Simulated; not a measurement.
# Charge state +1 of Li_B in BP (F-43m)

Aim: the structure, spin and electronic states of Li_B in BP (F-43m) with charge +1. The model is a cell of 54 host atoms with 1 B taken out and 1 Li put in.

Method: plane-wave PAW DFT, r2SCAN; relaxation and single points of a defect supercell at fixed charge in a uniform background.

## 1. Starting point

The cell holds 54 atoms: 26 B, 27 P and 1 Li. Cell: a = 9.623 Å, b = 9.623 Å, c = 9.623 Å, α = 60.0°, β = 60.0°, γ = 60.0°. It derives from BP (space group F-43m). Nearest the centre at fractional (0.667, 0.333, 0.667): Li47 at 0.00 Å, P22 at 1.96 Å, P40 at 1.96 Å, P24 at 1.96 Å, P28 at 1.96 Å, B41 at 3.21 Å, B35 at 3.21 Å, B29 at 3.21 Å. The cell carries charge +1.

The host's dielectric constants go in as inputs: 9.31 for the electrons alone, 9.42 with the ions, computed on the host (DFPT, PBEsol, on the r2SCAN cell), and a cell off the functional's own equilibrium shifts the ionic part.

The cell's shortest repeat is 9.6 Å.

The run is spin-polarised, with the moment locked to 1 μB.

## 2. Geometry, r2SCAN

Each atom starts 0.05 Å or so off its site in a random direction: a symmetric start keeps its symmetry, and would miss off-centre moves and Jahn–Teller distortions. Forces are taken on a 2×2×2 shifted mesh. The cell holds 1 electron fewer than the neutral one, with a uniform background that keeps it neutral on the whole. The electron count is odd, so at least one spin is unpaired; this run locks the moment at 1 μB.

Input file qp1_M1.relax/input.yaml:

```yaml
crystal:
  lattice:
    - [0.0, 6.80455623, 6.80455623]
    - [6.80455623, 0.0, 6.80455623]
    - [6.80455623, 6.80455623, 0.0]
  atoms:
    - { symbol: B, position: [0.0, 0.0, 0.0] }
    - { symbol: P, position: [0.25, 0.25, 0.25] }
    - { symbol: B, position: [0.0, 0.0, 0.33333333] }
    - { symbol: P, position: [0.25, 0.25, 0.58333333] }
    - { symbol: B, position: [0.0, 0.0, 0.66666667] }
    - { symbol: P, position: [0.25, 0.25, 0.91666667] }
    - { symbol: B, position: [0.0, 0.33333333, 0.0] }
    - { symbol: P, position: [0.25, 0.58333333, 0.25] }
    - { symbol: B, position: [0.0, 0.33333333, 0.33333333] }
    - { symbol: P, position: [0.25, 0.58333333, 0.58333333] }
    - { symbol: B, position: [0.0, 0.33333333, 0.66666667] }
    - { symbol: P, position: [0.25, 0.58333333, 0.91666667] }
    - { symbol: B, position: [0.0, 0.66666667, 0.0] }
    - { symbol: P, position: [0.25, 0.91666667, 0.25] }
    - { symbol: B, position: [0.0, 0.66666667, 0.33333333] }
    - { symbol: P, position: [0.25, 0.91666667, 0.58333333] }
    - { symbol: B, position: [0.0, 0.66666667, 0.66666667] }
    - { symbol: P, position: [0.25, 0.91666667, 0.91666667] }
    - { symbol: B, position: [0.33333333, 0.0, 0.0] }
    - { symbol: P, position: [0.58333333, 0.25, 0.25] }
    - { symbol: B, position: [0.33333333, 0.0, 0.33333333] }
    - { symbol: P, position: [0.58333333, 0.25, 0.58333333] }
    - { symbol: B, position: [0.33333333, 0.0, 0.66666667] }
    - { symbol: P, position: [0.58333333, 0.25, 0.91666667] }
    - { symbol: B, position: [0.33333333, 0.33333333, 0.0] }
    - { symbol: P, position: [0.58333333, 0.58333333, 0.25] }
    - { symbol: B, position: [0.33333333, 0.33333333, 0.33333333] }
    - { symbol: P, position: [0.58333333, 0.58333333, 0.58333333] }
    - { symbol: B, position: [0.33333333, 0.33333333, 0.66666667] }
    - { symbol: P, position: [0.58333333, 0.58333333, 0.91666667] }
    - { symbol: B, position: [0.33333333, 0.66666667, 0.0] }
    - { symbol: P, position: [0.58333333, 0.91666667, 0.25] }
    - { symbol: B, position: [0.33333333, 0.66666667, 0.33333333] }
    - { symbol: P, position: [0.58333333, 0.91666667, 0.58333333] }
    - { symbol: B, position: [0.33333333, 0.66666667, 0.66666667] }
    - { symbol: P, position: [0.58333333, 0.91666667, 0.91666667] }
    - { symbol: B, position: [0.66666667, 0.0, 0.0] }
    - { symbol: P, position: [0.91666667, 0.25, 0.25] }
    - { symbol: B, position: [0.66666667, 0.0, 0.33333333] }
    - { symbol: P, position: [0.91666667, 0.25, 0.58333333] }
    - { symbol: B, position: [0.66666667, 0.0, 0.66666667] }
    - { symbol: P, position: [0.91666667, 0.25, 0.91666667] }
    - { symbol: B, position: [0.66666667, 0.33333333, 0.0] }
    - { symbol: P, position: [0.91666667, 0.58333333, 0.25] }
    - { symbol: B, position: [0.66666667, 0.33333333, 0.33333333] }
    - { symbol: P, position: [0.91666667, 0.58333333, 0.58333333] }
    - { symbol: Li, position: [0.66666667, 0.33333333, 0.66666667] }
    - { symbol: P, position: [0.91666667, 0.58333333, 0.91666667] }
    - { symbol: B, position: [0.66666667, 0.66666667, 0.0] }
    - { symbol: P, position: [0.91666667, 0.91666667, 0.25] }
    - { symbol: B, position: [0.66666667, 0.66666667, 0.33333333] }
    - { symbol: P, position: [0.91666667, 0.91666667, 0.58333333] }
    - { symbol: B, position: [0.66666667, 0.66666667, 0.66666667] }
    - { symbol: P, position: [0.91666667, 0.91666667, 0.91666667] }
  host:
    repeats: [3, 3, 3]
    atoms:
      - { symbol: B, position: [0.0, 0.0, 0.0] }
      - { symbol: P, position: [0.75, 0.75, 0.75] }
total_charge: 1
basis:
  ecutwfc: 500
  xc_grid: 2
hamiltonian:
  xc: r2scan
  pseudopotentials: { kind: paw, paw: { folder: soft_1 } }
kpoints:
  mp_grid: { grid: [2, 2, 2], shift: [0.5, 0.5, 0.5] }
magnetization:
  spin_polarized: true
  initial_magnetization: 1
  spin_locking: { lock_magnetization: hard }
scf:
  occupations: { method: fixed }
  max_iter: 60
output:
  forces: true
  charged_corrections:
    epsilon: 9.31
    static_epsilon: 9.42
    defect_position: [0.666667, 0.333333, 0.666667]
relax:
  f_tol: 0.02
  max_steps: 80
  random_displacement: { amplitude: 0.05, seed: 630 }
checkpoint:
  write: "../qp1_M1.relax.run"
  compress: false
  write_wavefunctions: true
  write_every: 100000
```

Run with:

```
$ dft run input.yaml --threads 4 --pin off --max-ram 7536MiB --backend cpu --events-out ev --progress --plain --runs-dir out
```

Numbers of over 12 decimals in the logs are rounded to 6 here.

The log of the run:

```text
[... repeated set-up lines and file paths are left out, and long positions are rounded to six places ...]
Warning: This run holds its total moment fixed (magnetization.spin_locking.lock_magnetization: hard) and mixes its density by anderson or broyden (scf.mixing.algorithm, typed or taken by auto). [...]
Engine: dft, aarch64-unknown-linux-gnu
Pseudopotentials: kind: paw
Pseudopotential: B, paw, valence charge 3, recommended cutoff 500 eV (meta_gga), soft_1/B.paw
Pseudopotential: P, paw, valence charge 5, recommended cutoff 500 eV (meta_gga), soft_1/P.paw
Pseudopotential: Li, paw, valence charge 3, recommended cutoff 500 eV (meta_gga), soft_1/Li.paw
Functional definition: r2SCAN
  parameter k0 = 0.174
  parameter k1 = 0.065
  parameter a1 = 4.9479
  exchange = r2scan_x(k0 = k0, k1 = k1, a1 = a1)
  correlation = r2scan_c
Crystal: 54 atoms, lattice volume = 630.129 Å³
Basis set: ecut = 500 eV, 16049 PW (Γ), exchange–correlation on 144×144×144 points (8 copies of the dense FFT grid, shifted against one another)
Bands: 162, of which v1, the nominal top of the filled ones, is band 108 counted from 1 (107 counted from 0)
Symmetry: 1 space group operations
k-points: 4 of 8 (time reversal used)
Non-local potential: B, projectors of the file, l = 0: 2, l = 1: 2, l = 2: 1
Non-local potential: P, projectors of the file, l = 0: 2, l = 1: 2, l = 2: 1
Non-local potential: Li, projectors of the file, l = 0: 3, l = 1: 2, l = 2: 1
PAW form: soft (Blöchl's): semilocal exchange-correlation on the pseudo side does not see the compensation charge
PAW frozen core: B, regenerated for the run's functional (the file was generated under x = pbe(κ = 0.804, μ = 0.219515), c = pbe(β = 0.066725))
PAW frozen core: P, regenerated for the run's functional (the file was generated under x = pbe(κ = 0.804, μ = 0.219515), c = pbe(β = 0.066725))
PAW one-centre angular grid: B, 302 points (default); XC on 223 of its mesh's 2233 points in the sphere
PAW one-centre angular grid: P, 302 points (default); XC on 160 Gauss nodes
PAW one-centre angular grid: Li, 302 points (default); XC on 295 of its mesh's 2161 points in the sphere
Initial density: superposition of atomic densities (chi_scale 0.1, normalization cell, long waves kept (reshape's long-wave potential 0.08 eV rms))
Starting moments: Σ|m| = 1 μB on 54 of 54 sites
Initial wavefunctions: pseudopotential atomic-orbital guess
Functional: x = r2scan, c = r2scan; τ floored in thin density (d = 2e-4 eV/Å³)
SCF iter   1: F=—  HF=-24811.411978 eV  |F-HF|=—  |Δ(HF+E_count)|=         —  Δρ=4.16e-2 (↑4.16e-2 ↓4.07e-2)  dr2=5.17e1  dr2_τ=1.28e0  dr2_m=3.44e-3  M=1.000 μB ∫|m|=1.001 μB  β_m=1.20  ethr=3.10e-3  ⟨swp⟩=5.0  Hψ=4895  notcnv=0  defer=408
preconditioner: auto → Resta (q_TF=auto, 2.281 Å⁻¹)  ε∞=4.4  [insulator: Δε(μ)=0.092 eV  Ē_g=11.633 eV  n_scr=136 (ndim 8)  ℏωp=21.6 eV  f_vac=0.000  ε∞_Penn≈4.4]
spin=Collinear: Resta preconditioning applied to the charge; magnetization (m = ρ↑ − ρ↓) channel mixes plain (no charge-response kernel on spin).
SCF iter   2: F=—  HF=-24804.706306 eV  |F-HF|=—  |Δ(HF+E_count)|=    6.71e0  Δρ=2.88e-2 (↑2.88e-2 ↓2.86e-2)  dr2=2.28e1  dr2_τ=4.35e-2  dr2_m=1.62e-3  M=1.000 μB ∫|m|=1.053 μB  β_m=1.20  ethr=3.10e-3  ⟨swp⟩=2.4  Hψ=2002  notcnv=0  defer=417  κ⁻¹=1.0e0(r=1)
SCF iter   3: F=—  HF=-24801.464257 eV  |F-HF|=—  |Δ(HF+E_count)|=    3.24e0  Δρ=1.08e-2 (↑1.04e-2 ↓1.08e-2)  dr2=2.84e0  dr2_τ=9.86e-3  dr2_m=1.81e-3  M=1.000 μB ∫|m|=1.117 μB  β_m=1.20  ethr=3.10e-3  ⟨swp⟩=3.0  Hψ=1823  notcnv=0  defer=416  κ⁻¹=5.0e-2(r=2)
SCF iter   4: F=—  HF=-24801.334359 eV  |F-HF|=—  |Δ(HF+E_count)|=   1.30e-1  Δρ=5.88e-3 (↑5.88e-3 ↓5.78e-3)  dr2=8.93e-1  dr2_τ=2.93e-3  dr2_m=3.50e-4  M=1.000 μB ∫|m|=1.081 μB  β_m=1.20  ethr=1.32e-3  ⟨swp⟩=2.0  Hψ=1381  notcnv=0  defer=420  κ⁻¹=2.0e-2(r=3)
SCF iter   5: F=—  HF=-24801.309027 eV  |F-HF|=—  |Δ(HF+E_count)|=   2.53e-2  Δρ=2.00e-3 (↑1.93e-3 ↓2.00e-3)  dr2=1.22e-1  dr2_τ=3.32e-4  dr2_m=2.46e-4  M=1.000 μB ∫|m|=1.056 μB  β_m=1.20  ethr=4.15e-4  ⟨swp⟩=3.0  Hψ=1641  notcnv=0  defer=420  κ⁻¹=1.3e-3(r=4)
SCF iter   6: F=—  HF=-24801.315130 eV  |F-HF|=—  |Δ(HF+E_count)|=   6.10e-3  Δρ=8.09e-4 (↑7.94e-4 ↓8.09e-4)  dr2=1.41e-2  dr2_τ=9.40e-5  dr2_m=1.59e-4  M=1.000 μB ∫|m|=1.060 μB  β_m=1.20  ethr=5.67e-5  ⟨swp⟩=3.1  Hψ=1840  notcnv=0  defer=420  κ⁻¹=1.9e-4(r=5)
SCF iter   7: F=—  HF=-24801.318721 eV  |F-HF|=—  |Δ(HF+E_count)|=   3.59e-3  Δρ=4.51e-4 (↑4.51e-4 ↓4.50e-4)  dr2=2.34e-3  dr2_τ=8.79e-5  dr2_m=1.97e-5  M=1.000 μB ∫|m|=1.059 μB  β_m=1.20  ethr=6.55e-6  ⟨swp⟩=3.4  Hψ=1845  notcnv=0  defer=420  κ⁻¹=4.6e-5(r=6)
SCF iter   8: F=—  HF=-24801.319580 eV  |F-HF|=—  |Δ(HF+E_count)|=   8.60e-4  Δρ=2.30e-4 (↑2.30e-4 ↓2.28e-4)  dr2=6.06e-4  dr2_τ=1.63e-5  dr2_m=6.43e-6  M=1.000 μB ∫|m|=1.060 μB  β_m=1.20  ethr=1.09e-6  ⟨swp⟩=2.9  Hψ=2085  notcnv=0  defer=420  κ⁻¹=1.3e-5(r=7)
SCF iter   9: F=—  HF=-24801.320023 eV  |F-HF|=—  |Δ(HF+E_count)|=   4.43e-4  Δρ=5.28e-5 (↑5.28e-5 ↓4.78e-5)  dr2=4.94e-5  dr2_τ=3.70e-7  dr2_m=2.88e-6  M=1.000 μB ∫|m|=1.061 μB  β_m=1.20  ethr=2.82e-7  ⟨swp⟩=2.9  Hψ=1879  notcnv=0  defer=420  κ⁻¹=3.0e-6(r=8)
SCF iter  10: F=—  HF=-24801.320052 eV  |F-HF|=—  |Δ(HF+E_count)|=   2.89e-5  Δρ=1.73e-5 (↑1.73e-5 ↓1.72e-5)  dr2=6.46e-6  dr2_τ=1.23e-7  dr2_m=1.12e-7  M=1.000 μB ∫|m|=1.060 μB  β_m=1.20  ethr=4.65e-9  ⟨swp⟩=5.0  Hψ=3920  notcnv=0  κ⁻¹=4.1e-7(r=8)
SCF iter  11: F=-24801.320050 eV  HF=-24801.320051 eV  |F-HF|=1.25e-6  |Δ(HF+E_count)|=   1.15e-6  Δρ=7.82e-6 (↑7.82e-6 ↓7.76e-6)  dr2=1.25e-6  dr2_τ=5.53e-8  dr2_m=1.52e-8  M=1.000 μB ∫|m|=1.060 μB  ethr=3.01e-9  ⟨swp⟩=4.0  Hψ=3267  notcnv=0
SCF 1 converged in 11 iterations: F = -24801.320050 eV  dr2 = 1.25e-6
  greatest PAW one-centre occupation: 1.000 electrons in one spin orbital (limit 2), on the Li atom at site 46 (counted from 0), in its partial waves of l = 0
relax step   1: F+E_penalty+E_count = -24801.32004960 eV  Δ(F+E_penalty+E_count) = +0.000e0 eV  max|allowed force component| = 2.705e0 eV/Å  Δτ_max = 0.0000 Å  (11 SCF iters, dr2 threshold 1.00e-5 eV, accepted)
[... the SCF cycles and remarks between the steps are left out from here to the last step ...]
relax step   2: F+E_penalty+E_count = -24803.54638839 eV  Δ(F+E_penalty+E_count) = -2.226e0 eV  max|allowed force component| = 1.559e0 eV/Å  Δτ_max = 0.1100 Å  (8 SCF iters, dr2 threshold 1.00e-4 eV, accepted)
relax step   3: F+E_penalty+E_count = -24804.29308041 eV  Δ(F+E_penalty+E_count) = -7.467e-1 eV  max|allowed force component| = 9.197e-1 eV/Å  Δτ_max = 0.2000 Å  (8 SCF iters, dr2 threshold 1.00e-4 eV, accepted)
[...]
SCF iter   3: F=—  HF=-24804.448714 eV  |F-HF|=—  |Δ(HF+E_count)|=   1.79e-4  Δρ=3.91e-5 (↑3.91e-5 ↓3.70e-5)  dr2=2.01e-5  dr2_τ=1.27e-7  dr2_m=1.53e-7  M=1.000 μB ∫|m|=1.102 μB  β_m=1.20  ethr=3.23e-8  ⟨swp⟩=2.1  Hψ=1769  notcnv=0  defer=418  κ⁻¹=1.9e-1(r=2)
SCF iter   4: F=—  HF=-24804.448727 eV  |F-HF|=—  |Δ(HF+E_count)|=   1.27e-5  Δρ=1.48e-5 (↑1.43e-5 ↓1.48e-5)  dr2=3.31e-6  dr2_τ=1.45e-8  dr2_m=1.38e-8  M=1.000 μB ∫|m|=1.102 μB  β_m=1.20  ethr=9.35e-9  ⟨swp⟩=2.6  Hψ=1774  notcnv=0  defer=418  κ⁻¹=1.5e-2(r=3)
SCF iter   5: F=—  HF=-24804.448728 eV  |F-HF|=—  |Δ(HF+E_count)|=   1.53e-6  Δρ=4.69e-6 (↑4.69e-6 ↓4.53e-6)  dr2=3.59e-7  dr2_τ=2.12e-9  dr2_m=1.07e-8  M=1.000 μB ∫|m|=1.102 μB  β_m=1.20  ethr=1.54e-9  ⟨swp⟩=2.5  Hψ=1772  notcnv=0  defer=418  κ⁻¹=2.5e-3(r=4)
SCF iter   6: F=—  HF=-24804.448728 eV  |F-HF|=—  |Δ(HF+E_count)|=   1.80e-7  Δρ=2.10e-6 (↑2.10e-6 ↓1.96e-6)  dr2=8.14e-8  dr2_τ=5.87e-10  dr2_m=3.90e-9  M=1.000 μB ∫|m|=1.102 μB  β_m=1.20  ethr=4.65e-11  ⟨swp⟩=5.0  Hψ=3581  notcnv=0  κ⁻¹=1.0e-3(r=5)
SCF iter   7: F=—  HF=-24804.448728 eV  |F-HF|=—  |Δ(HF+E_count)|=   5.54e-8  Δρ=9.51e-7 (↑9.51e-7 ↓8.44e-7)  dr2=1.54e-8  dr2_τ=9.18e-11  dr2_m=5.09e-10  M=1.000 μB ∫|m|=1.102 μB  β_m=1.20  ethr=3.79e-11  ⟨swp⟩=5.0  Hψ=3521  notcnv=0  κ⁻¹=9.7e-5(r=6)
SCF iter   8: F=-24804.448728 eV  HF=-24804.448728 eV  |F-HF|=9.39e-10  |Δ(HF+E_count)|=   1.08e-8  Δρ=4.60e-7 (↑4.60e-7 ↓4.22e-7)  dr2=4.22e-9  dr2_τ=2.24e-11  dr2_m=4.16e-11  M=1.000 μB ∫|m|=1.102 μB  ethr=7.14e-12  ⟨swp⟩=4.1  Hψ=3114  notcnv=0
SCF 8 converged in 8 iterations: F = -24804.448728 eV  dr2 = 4.22e-9
relax step   8: F+E_penalty+E_count = -24804.44872839 eV  Δ(F+E_penalty+E_count) = -1.263e-4 eV  max|allowed force component| = 6.785e-3 eV/Å  Δτ_max = 0.0080 Å  (8 SCF iters, accepted)
NSCF: frozen V_eff on 4 k-points
the band table was solved once a step of the walk had ended and its energy, with any forces and stress, was formed, with the checks that follow a solve (8212 applications of the Hamiltonian). They found nothing against the state; [...]
iter 1 solved again at ethr=1.97e-12 eV; its pass at ethr=3.10e-3 eV (dr2=4.23e-9 eV) is discarded
SCF iter   1: F=—  HF=-24804.448728 eV  |F-HF|=—  |Δ(HF+E_count)|=         —  Δρ=4.61e-7 (↑4.61e-7 ↓4.21e-7)  dr2=4.21e-9  dr2_τ=2.24e-11  dr2_m=4.23e-11  M=1.000 μB ∫|m|=1.102 μB  β_m=1.20  ethr=1.97e-12  ⟨swp⟩=2.0  Hψ=4424  notcnv=0
SCF iter   2: F=-24804.448728 eV  HF=-24804.448728 eV  |F-HF|=8.29e-10  |Δ(HF+E_count)|=  7.24e-10  Δρ=3.30e-7 (↑3.30e-7 ↓3.21e-7)  dr2=2.25e-9  dr2_τ=9.70e-12  dr2_m=3.62e-12  M=1.000 μB ∫|m|=1.102 μB  ethr=1.96e-12  ⟨swp⟩=2.1  Hψ=2189  notcnv=0
SCF 9 converged in 2 iterations: F = -24804.448728 eV  dr2 = 2.25e-9
NSCF: frozen V_eff on 4 k-points
the band table was solved once a step of the walk had ended and its energy, with any forces and stress, was formed, with the checks that follow a solve (4898 applications of the Hamiltonian). They found nothing against the state; [...]
SCF converged after 2 iterations
Stability not checked: this state was not tested for a lower state beside it, because the mixer in use, unlike msr1, does not test its closes by its own steps (another_mixer; see scf.mixing.algorithm and scf.lower_state_search)
Magnetization: 1.0000 μB (108.0000 up, 107.0000 down)
Absolute magnetization: 1.1041 μB (∫|ρ↑−ρ↓|, with the PAW one-centre terms)
Spin contamination: 0.0084 ħ² per cell (⟨S²⟩ above its minimum at these occupations)
Per-site moments (μB) at R_I (Å): [(0.000181576, 0.807758), (0.00478092, 0.807710), (-0.000420285, 0.808375), [... 51 left out ...]
Free energy (F): -24804.448728 eV
Harris-Foulkes:  -24804.448728 eV  (|F-HF|=8.29e-10)
Internal energy: -24804.448728 eV  (E = F + TS)
E sigma→0 (E₀):  -24804.448728 eV
Fermi energy:    9.420569 (↑ 9.460425, ↓ 9.235321) eV
--- Per-component energies (eV) ---
  E_band       = 416.321878
  E_kinetic    = 3216.719372
  E_local      = -1758.095505  (includes V_loc(G=0)·N_el)
  E_nonlocal   = 1023.821108
  E_hartree    = 498.975999
  E_xc         = -2708.350284
  E_vxc        = -2901.020879  (∫ρ·V_xc dr)
  E_paw        = -17377.539364  (= ΣΔE_a)
  E_vpaw       = -294.757818  (= ΣTr[D̂ρ^β])
  E_aug_tail   = 0.000143  (compensation charges beyond the density's cutoff)
  E_vtau       = 131.703457  (kinetic-family band-sum trace: ∫τ·v_τ [+ j·A + Jᵃ·Aᵃ] dr)
  E_ewald      = -7697.047960
  E_core_change = -2.932238  (= ΣΔE_core)
  E_smearing   = -0.000000  (= −TS)
  E_closure    = 0.000000  (closes the sum)
  E_deformation_potential = 16.290580  (in the stress; not in F)
  Σ components = -24804.448728   (vs F -24804.448728, Δ=0.00e0)
--- Forces (eV/Å), atoms counted from 1 ---
  atom   1  B     -0.00026364    -0.00017079     0.00110074
  atom   2  P     -0.00333980    -0.00158703     0.00215084
  [... 19 atoms left out ...]
  atom  22  P      0.00654737     0.00674287     0.00363512
  [... 1 atom left out ...]
  atom  24  P     -0.00374673    -0.00542343     0.00296840
  atom  25  B      0.00184841     0.00380815    -0.00214305
  [... 2 atoms left out ...]
  atom  28  P      0.00473918    -0.00342425     0.00304703
  atom  29  B     -0.00032018    -0.00009078    -0.00005223
  [... 5 atoms left out ...]
  atom  35  B     -0.00504467     0.00431071    -0.00236857
  [... 4 atoms left out ...]
  atom  40  P     -0.00302677     0.00335351     0.00134798
  atom  41  B     -0.00109449    -0.00123369    -0.00074498
  [... 3 atoms left out ...]
  atom  45  B     -0.00175614    -0.00254514    -0.00096592
  [... 1 atom left out ...]
  atom  47  Li    -0.00178723    -0.00231301    -0.00342027
  [... 7 atoms left out ...]
  max |Σ_I F_I| component: 4.03e-3 eV/Å
--- Charged-cell corrections in eV (Makov–Payne, q = +1.000 e, ε = 9.420) ---
  F (periodic)     = -24804.448728  (uncorrected; the corrections below are reported, never added to it)
  E_corr1          = +0.257494  (monopole, q²α_M/2εL)
  F Makov-Payne    = -24804.191234  (F + E_corr1; no measured alignment; for a localised charge, not one spread in a band: unchecked)
  no potential alignment in this run, which stands beside a crystal: run the host's input off dft write-host-input, and read the two finished runs by dft place-levels (neither reads a slab, a wire or a sheet, whose cell leaves a vacuum)
--- Band table (eV; the first three rows and the last of 8) ---
  k-point 0 ↑: bands = ["-37.0071", "-7.0129", "-6.0001", "-5.3844", [... 154 left out ...] "15.4047", "15.6800", "15.7134", "15.7211"]
  k-point 1 ↑: bands = ["-37.0071", "-6.6809", "-6.3317", "-5.9718", [... 154 left out ...] "15.5087", "15.5861", "15.7282", "15.7657"]
  [... further k-points left out ...]
--- Relaxed structure (8 steps of the walk, 8 accepted, 0 SCFs on fresh bases) ---
  F+E_penalty+E_count = -24804.44872839 eV   max|allowed force component| = 6.785e-3 eV/Å
  atoms:
    - { symbol: B, position: [-0.000116, 0.000328, 0.000445] }
    - { symbol: P, position: [0.250603, 0.249706, 0.251231] }
    [... 19 atoms left out ...]
    - { symbol: P, position: [0.572282, 0.238977, 0.572723] }
    [... 1 atom left out ...]
    - { symbol: P, position: [0.575957, 0.241681, 0.943385] }
    - { symbol: B, position: [0.331603, 0.334929, -0.000617] }
    [... 2 atoms left out ...]
    - { symbol: P, position: [0.575052, 0.610712, 0.575420] }
    - { symbol: B, position: [0.329395, 0.334297, 0.667480] }
    [... 5 atoms left out ...]
    - { symbol: B, position: [0.330744, 0.667585, 0.667840] }
    [... 4 atoms left out ...]
    - { symbol: P, position: [0.942129, 0.241995, 0.576613] }
    - { symbol: B, position: [0.666992, -0.003287, 0.667529] }
    [... 3 atoms left out ...]
    - { symbol: B, position: [0.666980, 0.334312, 0.329954] }
    [... 1 atom left out ...]
    - { symbol: Li, position: [0.660299, 0.333217, 0.662110] }
    [... 7 atoms left out ...]
```

The job ended after 8.8 min (4 threads of Arm Neoverse V1, shared host; peak memory 3.5 GiB; 34 min of CPU time).

The steps of the relaxation:

```csv
step,energy less that of the first step (eV),largest force component (eV/Å)
1,0.0000,2.7045
2,-2.2263,1.5593
3,-2.9730,0.9197
4,-3.1232,0.1179
5,-3.1263,0.0967
6,-3.1283,0.0211
7,-3.1286,0.0142
8,-3.1287,0.0068
```

The atoms that moved most (Å, from the sites as typed, ahead of the random displacement, the mean shift of all atoms taken out):

```csv
atom,dx,dy,dz,length
P22,-0.151,-0.147,-0.150,0.259
P28,0.129,-0.110,0.130,0.213
P24,0.121,0.132,-0.107,0.209
P40,-0.104,0.128,0.119,0.203
Li47,-0.036,-0.074,-0.044,0.093
B29,0.008,-0.021,-0.020,0.030
B45,-0.020,-0.020,0.009,0.030
B41,-0.020,0.009,-0.020,0.030
```

The largest force component ends at 0.0068 eV/Å, within the tolerance of 0.02 eV/Å. The energy fell by 3.13 eV, counted from the randomly displaced start.

Neighbours of Li47 at the end:

```
atom  distance (Å)
 P22         2.135
 P28         2.183
 P24         2.212
 P40         2.217
 B29         3.154
 B45         3.160
 B41         3.181
 B35         3.196
 B51         3.202
 B25         3.205
  B9         3.217
 B37         3.239
  B5         3.244
```

[end of part 1 of 2]

[Logs are printed without paths, hosts, clocks, repeated set-up lines and the standing remarks that a program may print on its own settings, such as how far it seeks lower states.]

[Hosts, paths, dates, database ids (printed as entryN), source tags and the programs' standing remarks are cut or masked in the printed files.]

[A defect's name tells the site on which it was built; relaxed atoms can leave that site.]

[For some hosts the program warned that the k-mesh of the response run may be too coarse for force constants and the static dielectric constant; such warnings are not shown here.]
